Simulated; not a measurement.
# Mn2Sb: parallel and opposed starts, part 2 of 2

A self-consistent run ends on one state, which hangs on the start. Several orders of Mn2Sb are therefore started and their energies compared.

Plane-wave spin-polarised DFT; first run at LDA; each input names its own settings.

So far, largest site moment (μB): step 2 (order 1, typed as ferro ++++) 3.45; step 3 (start 2: antiferro ++−−) 3.59.

In doubt: warnings of the run leave room for a lower electronic state (steps 4, 5, 6), so energies may not be the lowest and differences between runs may mislead; couplings from runs with rigid moments are approximate, which bears on exchange couplings and what follows from them.

## 4. Start 3: antiferro q=(0,0,1/2) +−−++−+−

Level of this step: LDA; plane-wave spin-polarised DFT, collinear, default PAW files, self-consistent single point.

Wavevectors q are in fractions of the reciprocal vectors of the first cell as typed.

This order needs a doubled cell of 12 atoms.

input.yaml

```yaml
crystal:
  lattice:
    - [4.078, 0.0, 0.0]
    - [0.0, 4.078, 0.0]
    - [0.0, 0.0, 13.114]
  atoms:
    - { symbol: Mn, position: [0.0, 0.0, 0.0], spin: 3.5 }
    - { symbol: Mn, position: [0.0, 0.0, 0.5], spin: -3.5 }
    - { symbol: Mn, position: [0.5, 0.5, 0.0], spin: -3.5 }
    - { symbol: Mn, position: [0.5, 0.5, 0.5], spin: 3.5 }
    - { symbol: Mn, position: [0.5, 0.0, 0.14485], spin: 3.5 }
    - { symbol: Mn, position: [0.5, 0.0, 0.64485], spin: -3.5 }
    - { symbol: Mn, position: [0.0, 0.5, 0.35515], spin: 3.5 }
    - { symbol: Mn, position: [0.0, 0.5, 0.85515], spin: -3.5 }
    - { symbol: Sb, position: [0.5, 0.0, 0.36035] }
    - { symbol: Sb, position: [0.5, 0.0, 0.86035] }
    - { symbol: Sb, position: [0.0, 0.5, 0.13965] }
    - { symbol: Sb, position: [0.0, 0.5, 0.63965] }
magnetization:
  spin_polarized: true
kpoints:
  mp_grid: { grid: [12, 12, 4] }
hamiltonian:
  xc: lda
scf:
  occupations: { method: fermi_dirac, width: 0.1 }
checkpoint:
  write: ground.run
  compress: false
  write_wavefunctions: false
  write_every: 100000
```

Run with:

```sh
> dft run input.yaml --threads 4 --pin off --max-ram 8192MiB --backend cpu --events-out ev --progress --plain --runs-dir out
```

Numbers of over 12 decimals in the logs are rounded to 6 here.

What it wrote:

```text
[...]
Crystal: 12 atoms, lattice volume = 218.087 Å³
Basis set: ecut = 420 eV, 4251 PW (Γ)
Bands: 125, of which v1, the nominal top of the filled ones, is band 90 counted from 1 (89 counted from 0)
Symmetry: 8 space group operations
[...]
k-points: 147 of 576
[...]
Starting moments: Σ|m| = 28 μB on 8 of 12 sites
[...]
Free energy (F): -56068.788815 eV
[...]
Internal energy: -56068.320727 eV  (E = F + TS)
E sigma→0 (E₀):  -56068.554771 eV
Entropy (-TS):   -0.468088 eV (-39.007 meV/atom)
Fermi energy:    13.339551 eV
[...]
[key lines of the parts left out:]
SCF converged after 15 iterations
Magnetization: 0.0000 μB (90.0000 up, 90.0000 down)
```

It took 3 min on 4 threads of Arm Neoverse V1, shared host; peak memory 4.6 GiB.

Site moment by atom:

```csv
atom,site moment (μB)
Mn1,2.49
Mn2,-2.49
Mn3,-2.49
Mn4,2.49
Mn5,3.45
Mn6,-3.45
Mn7,3.45
Mn8,-3.45
Sb9,-0.03
Sb10,0.03
Sb11,-0.03
Sb12,0.03
```

The run ends antiferromagnetic, with moments up to 3.45 μB, 12.1 meV an atom below the first run in free energy.

## 5. Order 4, typed as antiferro q=(0,0,1/2) +−+−−++−

The density is converged from the given moments; the state reached depends on that start.

The cell is doubled to 12 atoms to hold this order.

input.yaml, the sections that differ from step 4:

```yaml
crystal:
  lattice:
    - [4.078, 0.0, 0.0]
    - [0.0, 4.078, 0.0]
    - [0.0, 0.0, 13.114]
  atoms:
    - { symbol: Mn, position: [0.0, 0.0, 0.0], spin: 3.5 }
    - { symbol: Mn, position: [0.0, 0.0, 0.5], spin: -3.5 }
    - { symbol: Mn, position: [0.5, 0.5, 0.0], spin: 3.5 }
    - { symbol: Mn, position: [0.5, 0.5, 0.5], spin: -3.5 }
    - { symbol: Mn, position: [0.5, 0.0, 0.14485], spin: -3.5 }
    - { symbol: Mn, position: [0.5, 0.0, 0.64485], spin: 3.5 }
    - { symbol: Mn, position: [0.0, 0.5, 0.35515], spin: 3.5 }
    - { symbol: Mn, position: [0.0, 0.5, 0.85515], spin: -3.5 }
    - { symbol: Sb, position: [0.5, 0.0, 0.36035] }
    - { symbol: Sb, position: [0.5, 0.0, 0.86035] }
    - { symbol: Sb, position: [0.0, 0.5, 0.13965] }
    - { symbol: Sb, position: [0.0, 0.5, 0.63965] }
# magnetization, kpoints, hamiltonian, scf, checkpoint: as in step 4
```

What it wrote:

```text
[...]
Crystal: 12 atoms, lattice volume = 218.087 Å³
Basis set: ecut = 420 eV, 4251 PW (Γ)
Bands: 125, of which v1, the nominal top of the filled ones, is band 90 counted from 1 (89 counted from 0)
Symmetry: 16 space group operations
[...]
k-points: 84 of 576
[...]
Starting moments: Σ|m| = 28 μB on 8 of 12 sites
[...]
Free energy (F): -56069.180973 eV
[...]
Internal energy: -56068.739693 eV  (E = F + TS)
E sigma→0 (E₀):  -56068.960333 eV
Entropy (-TS):   -0.441280 eV (-36.773 meV/atom)
Fermi energy:    13.358833 eV
[...]
[key lines of the parts left out:]
SCF converged after 19 iterations
Magnetization: 0.0000 μB (90.0000 up, 90.0000 down)
```

The job ended after 2.1 min (4 threads; peak memory 3 GiB; 8.1 min of CPU time).

The run ends antiferromagnetic, with moments up to 3.55 μB, 44.7 meV an atom below the first run in free energy.

## 6. Start 5: antiferro q=(0,1/2,0) +−+−+−−+

The cell is doubled to 12 atoms to hold this order.

This run holds the same structure in another cell (b 4.078 → 8.156 Å, c 13.114 → 6.557 Å).

input.yaml, the sections that differ from step 5:

```yaml
crystal:
  lattice:
    - [4.078, 0.0, 0.0]
    - [0.0, 8.156, 0.0]
    - [0.0, 0.0, 6.557]
  atoms:
    - { symbol: Mn, position: [0.0, 0.0, 0.0], spin: 3.5 }
    - { symbol: Mn, position: [0.0, 0.5, 0.0], spin: -3.5 }
    - { symbol: Mn, position: [0.5, 0.25, 0.0], spin: 3.5 }
    - { symbol: Mn, position: [0.5, 0.75, 0.0], spin: -3.5 }
    - { symbol: Mn, position: [0.5, 0.0, 0.2897], spin: 3.5 }
    - { symbol: Mn, position: [0.5, 0.5, 0.2897], spin: -3.5 }
    - { symbol: Mn, position: [0.0, 0.25, 0.7103], spin: -3.5 }
    - { symbol: Mn, position: [0.0, 0.75, 0.7103], spin: 3.5 }
    - { symbol: Sb, position: [0.5, 0.0, 0.7207] }
    - { symbol: Sb, position: [0.5, 0.5, 0.7207] }
    - { symbol: Sb, position: [0.0, 0.25, 0.2793] }
    - { symbol: Sb, position: [0.0, 0.75, 0.2793] }
kpoints:
  mp_grid: { grid: [12, 6, 8] }
# magnetization, hamiltonian, scf, checkpoint: as in step 5
```

What it wrote:

```text
[...]
Crystal: 12 atoms, lattice volume = 218.087 Å³
Basis set: ecut = 420 eV, 4243 PW (Γ)
Bands: 125, of which v1, the nominal top of the filled ones, is band 90 counted from 1 (89 counted from 0)
Symmetry: 2 space group operations
[...]
k-points: 182 of 576 (time reversal used)
[...]
Starting moments: Σ|m| = 28 μB on 8 of 12 sites
[...]
Free energy (F): -56068.774480 eV
[...]
Internal energy: -56068.354592 eV  (E = F + TS)
E sigma→0 (E₀):  -56068.564536 eV
Entropy (-TS):   -0.419888 eV (-34.991 meV/atom)
Fermi energy:    13.330388 eV
[...]
[key lines of the parts left out:]
SCF converged after 18 iterations
Magnetization: 0.0000 μB (90.0000 up, 90.0000 down)
```

The job ended after 5.8 min (4 threads; peak memory 5.2 GiB).

The run ends antiferromagnetic, with moments up to 3.50 μB, 10.9 meV an atom below the first run in free energy.

## 7. The states side by side

Lowest of the starts tried; no proof of the ground state. Ranking, by row:

| typed order | final state | order kept | energy over the lowest (meV an atom) | energy (meV a magnetic atom) | largest moment (μB) | net moment (μB a cell) | atoms |
| --- | --- | --- | --- | --- | --- | --- | --- |
| antiferro ++-- | ferrimagnetic | yes | 0 | 0 | 3.587 | -2.583 | 6 |
| antiferro q=(0,0,1/2) +-+--++- | antiferromagnetic | yes | 12.32 | 18.48 | 3.554 | 0 | 12 |
| antiferro q=(0,0,1/2) +--++-+- | antiferromagnetic | yes | 45 | 67.5 | 3.452 | 0 | 12 |
| antiferro q=(0,1/2,0) +-+-+--+ | antiferromagnetic | yes | 46.2 | 69.29 | 3.499 | 0 | 12 |
| ferro ++++ | ferromagnetic | yes | 57.05 | 85.58 | 3.454 | 11.91 | 6 |

## 8. Against a Heisenberg model

Couplings from a run on the lowest state (rigid moments), the nearest shells, then any above a tenth of the largest J:

```csv
pair,distance (Å),mean J (meV),range within the shell (meV)
Mn–Mn,2.79,-11.4,0
Mn–Mn,2.88,-14.9,0
Mn–Mn,3.99,1.68,0
Mn–Mn,4.08,1.20,6.5
Mn–Mn,4.77,-3.60,0
Mn–Mn,4.94,-1.69,0
Mn–Mn,5.08,-4.06,0
Mn–Mn,5.77,0.452,6.4
Mn–Mn,6.56,-1.43,4.8
```

With E = −Σ J e·e over ordered pairs, summed pair by pair out to 8.65 Å, the orders cost (meV a magnetic atom):

| typed order | self-consistent | from the couplings |
| --- | --- | --- |
| antiferro ++-- | 0.0 | 0.0 |
| antiferro q=(0,0,1/2) +-+--++- | 18.5 | 19.7 |
| antiferro q=(0,0,1/2) +--++-+- | 67.5 | -7.7 |
| antiferro q=(0,1/2,0) +-+-+--+ | 69.3 | 42.8 |
| ferro ++++ | 85.6 | 133.3 |

## 9. What came out

| Item | Value |
| --- | --- |
| lowest state found | ferrimagnetic (typed antiferro ++−−) |
| largest site moment in that state | 3.59 μB |
| net moment a cell in that state | -2.58 μB |
| next state | antiferromagnetic, 18.5 meV a magnetic atom higher |

In words: Of the runs that finished, the ferrimagnetic state from the start «antiferro ++−−» lies lowest, with moments up to 3.59 μB, 18 meV a magnetic atom below the next, an antiferromagnetic state. A coupling run on the lowest state with moments reads a negative rotation (-230 meV a cell at q = (0.00, 0.29, 0.00) of its cell, a point of a coarse mesh), so another order, collinear or not, may lie lower; for orders in the ranking the self-consistent energies outweigh this reading. The couplings rank the orders otherwise than the self-consistent runs; why was not tested. These are free energies at a smearing of 0.1 eV; extrapolated to zero width the step to the next state is 24.3 meV a magnetic atom.

**Limits.** Only free energies at a smearing of 0.1 eV are compared; with states at the Fermi level the differences shift at zero width. Only 5 distinct collinear end states were compared; further patterns, canted and longer-period orders are not in the ranking. The cell is a database entry; whether it is the phase that this substance takes at low temperature was not checked, so the results belong to this structure alone.

[Logs and program files are shortened in this print: banners, set-up blocks, solver, clock and traceback lines can be left out without a mark of their own.]

[Logs are printed without paths, hosts, clocks, repeated set-up lines and the standing remarks that a program may print on its own settings, such as how far it seeks lower states.]

[Hosts, paths, dates, database ids (printed as entryN), source tags and the programs' standing remarks are cut or masked in the printed files.]

[Where a cell is said to come from a database of computed structures, the database is the Materials Project.]
